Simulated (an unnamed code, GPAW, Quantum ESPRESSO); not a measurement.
# Sr2MgAl3: valence-band photoemission, part 3 of 8

Wanted: projected DOS of Sr2MgAl3, weighted into photoemission and X-ray emission spectra, at several levels of theory.

unnamed code, Quantum ESPRESSO 7.5 and GPAW 26.7.0; DFT, LDA, plane-wave PAW, default files, scalar-relativistic (the session's first sound run).

So far. Step 2 (Self-consistent run, DOS and bands): At this lattice the functional leaves a pressure of -6.6 GPa, which narrows the bands against the functional's own equilibrium. At the Fermi level the DOS is 9.79 states/eV a cell. Step 3 (With PBEsol): Of the bands kept, 5 cross the Fermi level on this path.

## 4. The same cell in Quantum ESPRESSO

This step: DFT, LDA, plane waves, ultrasoft GBRV pseudopotentials, scalar-relativistic (Quantum ESPRESSO 7.5).

The main run's cell is run in Quantum ESPRESSO, with other potentials, to see which digits hang on the program.

Contents of scf.in:

```
&control
  calculation = 'scf'
  prefix = 'pes'
  outdir = './tmp'
  pseudo_dir = './pp'
  tprnfor = .true.
  tstress = .true.
/
&system
  ibrav = 0
  nat = 12
  ntyp = 3
  ecutwfc = 40.0
  ecutrho = 200.0
  occupations = 'smearing'
  nbnd = 67
  smearing = 'fd'
  degauss = 0.00367
/
&electrons
  conv_thr = 7.2e-08
  mixing_beta = 0.5
  electron_maxstep = 120
/
ATOMIC_SPECIES
Sr 87.6200 sr_lda_v1.uspp.F.UPF
Al 26.9815 al_lda_v1.uspp.F.UPF
Mg 24.3050 mg_lda_v1.4.uspp.F.UPF
CELL_PARAMETERS angstrom
 6.369900000 0.000000000 0.000000000
 -3.184950000 5.516495220 0.000000000
 0.000000000 0.000000000 10.140000000
ATOMIC_POSITIONS crystal
Sr 0.666666667 0.333333333 0.940380000
Sr 0.333333333 0.666666667 0.440380000
Sr 0.666666667 0.333333333 0.559620000
Sr 0.333333333 0.666666667 0.059620000
Al 0.667200000 0.833600000 0.750000000
Al 0.833600000 0.166400000 0.250000000
Al 0.166400000 0.332800000 0.750000000
Al 0.332800000 0.166400000 0.250000000
Al 0.166400000 0.833600000 0.750000000
Al 0.833600000 0.667200000 0.250000000
Mg 0.000000000 0.000000000 0.500000000
Mg 0.000000000 0.000000000 0.000000000
K_POINTS automatic
6 6 4 0 0 0
```

On the command line:

```console
> OMP_NUM_THREADS=1 mpirun -n 4 pw.x -nk 4 -in scf.in > scf.out
```

Output:

```text
Program PWSCF v.7.5 starts

     This program is part of the open-source Quantum ESPRESSO suite
     for quantum simulation of materials; please cite
         "P. Giannozzi et al., J. Phys.:Condens. Matter 21 395502 (2009);
         "P. Giannozzi et al., J. Phys.:Condens. Matter 29 465901 (2017);
         "P. Giannozzi et al., J. Chem. Phys. 152 154105 (2020);
          URL
     in publications or presentations arising from this work. More details at

     Parallel version (MPI & OpenMP), running on       4 processor cores
     Number of MPI processes:                 4
     Threads/MPI process:                     1

     MPI processes distributed on     1 nodes
     167975 MiB available memory on the printing compute node when the environment starts

     Current dimensions of program PWSCF are:
     Max number of different atomic species (ntypx) = 10
     Max number of k-points (npk) =  40000
     Max angular momentum in pseudopotentials (lmaxx) =  4
     Message from routine setup:
     using ibrav=0 with symmetry is DISCOURAGED, use correct ibrav instead

     K-points division:     npool     =       4
     Subspace diagonalization in iterative solution of the eigenvalue problem:
     a serial algorithm will be used

     G-vector sticks info
     --------------------
     sticks:   dense  smooth     PW     G-vecs:    dense   smooth      PW
     Sum        1993    1597    439               114771    82193   12251

     Using Slab Decomposition

     bravais-lattice index     =            0
     lattice parameter (alat)  =      12.0374  a.u.
     unit-cell volume          =    2404.5312 (a.u.)^3
     number of atoms/cell      =           12
     number of atomic types    =            3
     number of electrons       =        78.00
     number of Kohn-Sham states=           67
     kinetic-energy cutoff     =      40.0000  Ry
     charge density cutoff     =     200.0000  Ry
     scf convergence threshold =      7.2E-08
     mixing beta               =       0.5000
     number of iterations used =            8  plain     mixing
     Exchange-correlation=  SLA  PZ   NOGX NOGC
                           (   1   1   0   0   0   0   0)

     celldm(1)=  12.037366  celldm(2)=   0.000000  celldm(3)=   0.000000
     celldm(4)=   0.000000  celldm(5)=   0.000000  celldm(6)=   0.000000

     crystal axes: (cart. coord. in units of alat)
               a(1) = (   1.000000   0.000000   0.000000 )
               a(2) = (  -0.500000   0.866025   0.000000 )
               a(3) = (   0.000000   0.000000   1.591862 )

     reciprocal axes: (cart. coord. in units 2 pi/alat)
               b(1) = (  1.000000  0.577350 -0.000000 )
               b(2) = (  0.000000  1.154701  0.000000 )
               b(3) = (  0.000000 -0.000000  0.628195 )

     PseudoPot. # 1 for Sr read from file:
     ./pp/sr_lda_v1.uspp.F.UPF
     Pseudo is Ultrasoft + core correction, Zval = 10.0
     Generated by new atomic code, or converted to UPF format
     Using radial grid of  883 points,  6 beta functions with:
                l(1) =   0
                l(2) =   0
                l(3) =   1
                l(4) =   1
                l(5) =   2
                l(6) =   2
     Q(r) pseudized with  6 coefficients,  rinner =    1.400   1.400   1.400
                                                       1.400   1.400

     PseudoPot. # 2 for Al read from file:
     ./pp/al_lda_v1.uspp.F.UPF
     Pseudo is Ultrasoft + core correction, Zval =  3.0
     Generated by new atomic code, or converted to UPF format
     Using radial grid of  893 points,  3 beta functions with:
                l(1) =   0
                l(2) =   1
                l(3) =   2
     Q(r) pseudized with  8 coefficients,  rinner =    0.900   0.900   0.900
                                                       0.900   0.900

     PseudoPot. # 3 for Mg read from file:
     ./pp/mg_lda_v1.4.uspp.F.UPF
     Pseudo is Ultrasoft, Zval = 10.0
     Generated by new atomic code, or converted to UPF format
     Using radial grid of  821 points,  7 beta functions with:
                l(1) =   0
                l(2) =   0
                l(3) =   0
                l(4) =   1
                l(5) =   1
                l(6) =   2
                l(7) =   2
     Q(r) pseudized with  8 coefficients,  rinner =    1.200   1.200   1.200
                                                       1.200   1.200

     atomic species   valence    mass     pseudopotential
     Sr               10.00    87.62000     Sr( 1.00)
     Al                3.00    26.98150     Al( 1.00)
     Mg               10.00    24.30500     Mg( 1.00)

     24 Sym. Ops., with inversion, found (12 have fractional translation)

   Cartesian axes

     site n.     atom                  positions (alat units)
         1        Sr     tau(   1) = (   0.5000000   0.2886751   1.4969549  )
         2        Sr     tau(   2) = (  -0.0000000   0.5773503   0.7010241  )
         3        Sr     tau(   3) = (   0.5000000   0.2886751   0.8908377  )
         4        Sr     tau(   4) = (  -0.0000000   0.5773503   0.0949068  )
         5        Al     tau(   5) = (   0.2504000   0.7219188   1.1938963  )
         6        Al     tau(   6) = (   0.7504000   0.1441066   0.3979654  )
         7        Al     tau(   7) = (   0.0000000   0.2882133   1.1938963  )
         8        Al     tau(   8) = (   0.2496000   0.1441066   0.3979654  )
         9        Al     tau(   9) = (  -0.2504000   0.7219188   1.1938963  )
        10        Al     tau(  10) = (   0.5000000   0.5778121   0.3979654  )
        11        Mg     tau(  11) = (   0.0000000   0.0000000   0.7959309  )
        12        Mg     tau(  12) = (   0.0000000   0.0000000   0.0000000  )

     number of k points=    21  Fermi-Dirac smearing, width (Ry)=  0.0037
                       cart. coord. in units 2pi/alat
        k(    1) = (   0.0000000   0.0000000   0.0000000), wk =   0.0138889
        k(    2) = (   0.0000000   0.0000000   0.1570488), wk =   0.0277778
        k(    3) = (   0.0000000   0.0000000  -0.3140976), wk =   0.0138889
        k(    4) = (   0.0000000   0.1924501   0.0000000), wk =   0.0833333
        k(    5) = (   0.0000000   0.1924501   0.1570488), wk =   0.1666667
        k(    6) = (   0.0000000   0.1924501  -0.3140976), wk =   0.0833333
        k(    7) = (   0.0000000   0.3849002   0.0000000), wk =   0.0833333
        k(    8) = (   0.0000000   0.3849002   0.1570488), wk =   0.1666667
        k(    9) = (   0.0000000   0.3849002  -0.3140976), wk =   0.0833333
        k(   10) = (   0.0000000  -0.5773503   0.0000000), wk =   0.0416667
[...]

     total energy              =    -570.89412763 Ry
     estimated scf accuracy    <       0.00003490 Ry

     iteration #  6     ecut=    40.00 Ry     beta= 0.50
     Davidson diagonalization with overlap
     ethr =  4.47E-08,  avg # of iterations =  2.5

     negative rho (up, down):  2.691E-01 0.000E+00

     total energy              =    -570.89413378 Ry
     estimated scf accuracy    <       0.00000174 Ry

     iteration #  7     ecut=    40.00 Ry     beta= 0.50
     Davidson diagonalization with overlap
     ethr =  2.23E-09,  avg # of iterations =  3.8

     negative rho (up, down):  2.690E-01 0.000E+00

     total energy              =    -570.89413431 Ry
     estimated scf accuracy    <       0.00000016 Ry

     iteration #  8     ecut=    40.00 Ry     beta= 0.50
     Davidson diagonalization with overlap
     ethr =  2.11E-10,  avg # of iterations =  2.8

     negative rho (up, down):  2.690E-01 0.000E+00

     End of self-consistent calculation

          k = 0.0000 0.0000 0.0000 ( 10251 PWs)   bands (ev):

   -69.7361 -69.7361 -37.1717 -37.1717 -37.1717 -37.1717 -37.1592 -37.1592
   -30.2794 -30.2703 -30.2529 -30.2438 -12.4009 -12.4002 -12.4002 -12.3896
   -12.3819 -12.3819 -12.2500 -12.2470 -12.2370 -12.2370 -12.2193 -12.2193
    -1.6024  -0.9037   1.4114   2.3135   2.3135   2.7305   2.7305   2.7870
     3.1826   4.1632   4.1632   4.1845   4.4514   4.4514   4.7739   4.7739
     5.0931   6.1256   6.1256   6.2282   6.8088   7.0573   8.0694   8.0694
     8.1634   8.2286   8.2286   8.2539   8.2539   8.9319   8.9319   9.0317
     9.5556   9.6944   9.6944   9.9529  10.0929  10.0929  10.8155  10.8155
    11.2586  11.2587  11.2886

          k = 0.0000 0.0000 0.1570 ( 10233 PWs)   bands (ev):

   -69.7361 -69.7361 -37.1717 -37.1717 -37.1717 -37.1717 -37.1592 -37.1592
   -30.2784 -30.2721 -30.2511 -30.2448 -12.3985 -12.3978 -12.3978 -12.3905
   -12.3849 -12.3849 -12.2504 -12.2483 -12.2342 -12.2342 -12.2217 -12.2217
    -1.5246  -1.0438   1.6906   2.3620   2.3620   2.6518   2.6518   2.7822
     3.1648   3.5010   4.2002   4.2002   4.3983   4.3983   4.9652   4.9652
     5.7951   5.8962   5.8962   5.9824   6.7908   7.3628   7.9389   7.9389
     7.9423   7.9423   8.4284   8.4763   8.7275   8.7275   9.2623   9.2623
     9.7049   9.7512   9.7512   9.9959   9.9959  10.3714  10.6182  10.6182
    11.3367  11.3458  11.3471

          k = 0.0000 0.0000-0.3141 ( 10250 PWs)   bands (ev):

[...]
10.7631  10.7632  11.1250

          k = 0.0000 0.1925 0.0000 ( 10265 PWs)   bands (ev):

[...]
10.7803  10.8796  11.0011

          k = 0.0000 0.1925 0.1570 ( 10253 PWs)   bands (ev):

[...]
10.8091  10.8168  11.0221

          k = 0.0000 0.1925-0.3141 ( 10274 PWs)   bands (ev):

[...]
10.9231  10.9231  11.0095

          k = 0.0000 0.3849 0.0000 ( 10281 PWs)   bands (ev):

[...]
10.7131  10.7291  10.8483

          k = 0.0000 0.3849 0.1570 ( 10278 PWs)   bands (ev):

[...]
10.5703  10.6813  10.9988

          k = 0.0000 0.3849-0.3141 ( 10296 PWs)   bands (ev):

[...]
10.6119  10.6119  10.9138

          k = 0.0000-0.5774 0.0000 ( 10268 PWs)   bands (ev):

[...]
10.4259  10.5144  10.7204

          k = 0.0000-0.5774 0.1570 ( 10262 PWs)   bands (ev):

[...]
10.2666  10.4912  10.9243

          k = 0.0000-0.5774-0.3141 ( 10296 PWs)   bands (ev):

[...]
10.4788  10.4788  11.1064

          k = 0.1667 0.2887 0.0000 ( 10280 PWs)   bands (ev):

[...]
10.8922  10.9577  11.1734

          k = 0.1667 0.2887 0.1570 ( 10262 PWs)   bands (ev):

[...]
10.7421  10.7435  10.8779

          k = 0.1667 0.2887-0.3141 ( 10264 PWs)   bands (ev):

[...]
10.7196  10.7201  10.9411

          k = 0.1667 0.4811 0.0000 ( 10290 PWs)   bands (ev):

[...]
10.6266  10.6651  10.9484

          k = 0.1667 0.4811 0.1570 ( 10278 PWs)   bands (ev):

[...]
10.5738  10.7210  10.8240

          k = 0.1667 0.4811-0.3141 ( 10266 PWs)   bands (ev):

[...]
10.8080  10.8083  10.9885

          k = 0.3333 0.5774 0.0000 ( 10266 PWs)   bands (ev):

[...]
10.8705  10.8705  10.9600

          k = 0.3333 0.5774 0.1570 ( 10260 PWs)   bands (ev):

[...]
10.4704  10.4704  10.5837

          k = 0.3333 0.5774-0.3141 ( 10230 PWs)   bands (ev):

   -69.7361 -69.7361 -37.1717 -37.1717 -37.1717 -37.1717 -37.1592 -37.1592
   -30.2662 -30.2662 -30.2570 -30.2570 -12.4193 -12.4193 -12.4141 -12.4141
   -12.3480 -12.3480 -12.2809 -12.2809 -12.2222 -12.2222 -12.2027 -12.2027
    -0.3291  -0.3291   0.1318   0.1318   1.5131   1.5131   3.1616   3.1616
     4.3729   4.3729   4.6130   4.6130   5.1345   5.1345   5.1791   5.1791
     5.7434   5.7434   7.2248   7.2248   7.3564   7.3564   7.4772   7.4772
     7.8915   7.8915   8.0540   8.0540   8.8166   8.8166   8.9616   8.9616
     9.2985   9.2985   9.7621   9.7621   9.9601   9.9601   9.9638   9.9638
    10.4770  10.5417  10.5418

     the Fermi energy is     5.4592 ev

!    total energy              =    -570.89413434 Ry
     estimated scf accuracy    <       0.00000001 Ry
     smearing contrib. (-TS)   =      -0.00579511 Ry
     internal energy E=F+TS    =    -570.88833923 Ry

     The total energy is F=E-TS. E is the sum of the following terms:
     one-electron contribution =    -323.77655214 Ry
     hartree contribution      =     170.50358618 Ry
     xc contribution           =    -129.76363116 Ry
     ewald contribution        =    -287.85174212 Ry

     convergence has been achieved in   8 iterations

     negative rho (up, down):  2.690E-01 0.000E+00

     Forces acting on atoms (cartesian axes, Ry/au):

     atom    1 type  1   force =     0.00000000    0.00000000   -0.00611665
     atom    2 type  1   force =     0.00000000    0.00000000   -0.00611665
     atom    3 type  1   force =     0.00000000    0.00000000    0.00611665
     atom    4 type  1   force =    -0.00000000   -0.00000000    0.00611665
     atom    5 type  2   force =    -0.00444099   -0.00256401   -0.00000000
     atom    6 type  2   force =    -0.00444099    0.00256401    0.00000000
     atom    7 type  2   force =    -0.00000000    0.00512802    0.00000000
     atom    8 type  2   force =     0.00444099    0.00256401    0.00000000
     atom    9 type  2   force =     0.00444099   -0.00256401    0.00000000
     atom   10 type  2   force =     0.00000000   -0.00512802   -0.00000000
     atom   11 type  3   force =     0.00000000    0.00000000    0.00000000
     atom   12 type  3   force =     0.00000000   -0.00000000   -0.00000000

     Total force =     0.017534     Total SCF correction =     0.000033

     Computing stress (Cartesian axis) and pressure

     negative rho (up, down):  2.690E-01 0.000E+00
          total   stress  (Ry/bohr**3)                   (kbar)     P=      -66.20
  -0.00043193   0.00000000  -0.00000000          -63.54        0.00       -0.00
   0.00000000  -0.00043193  -0.00000000            0.00      -63.54       -0.00
   0.00000000   0.00000000  -0.00048611            0.00        0.00      -71.51

     XML data file, charge density, pseudopotentials, collected wavefunctions

     Called by init_run:

     Called by electrons:

     Called by c_bands:

     Called by *egterg:

     Called by h_psi:

     General routines

     Parallel routines

=------------------------------------------------------------------------------=
   JOB DONE.
=------------------------------------------------------------------------------=
```

Numbers from this step:

| Item | Value |
| --- | --- |
| free energy | -7767.4104 eV |
| Fermi energy | 5.459 eV |
| pressure | -6.62 GPa |

The run ends at a pressure of -6.62 GPa, with forces up to 0.16 eV/Å.

(Part 3 of 8 ends here.)

[Logs are printed without paths, hosts, clocks, repeated set-up lines and the standing remarks that a program may print on its own settings, such as how far it seeks lower states.]

[Hosts, paths, dates, database ids (printed as entryN), source tags and the programs' standing remarks are cut or masked in the printed files.]

[Maps of the electrostatic potential energy from the unnamed code leave out the sawtooth potential of an applied field or a dipole correction, so their vacuum need not be flat; work functions include it.]

[Peak lists hold at most the 14 tallest peaks of each spectrum; further lines can be left out.]
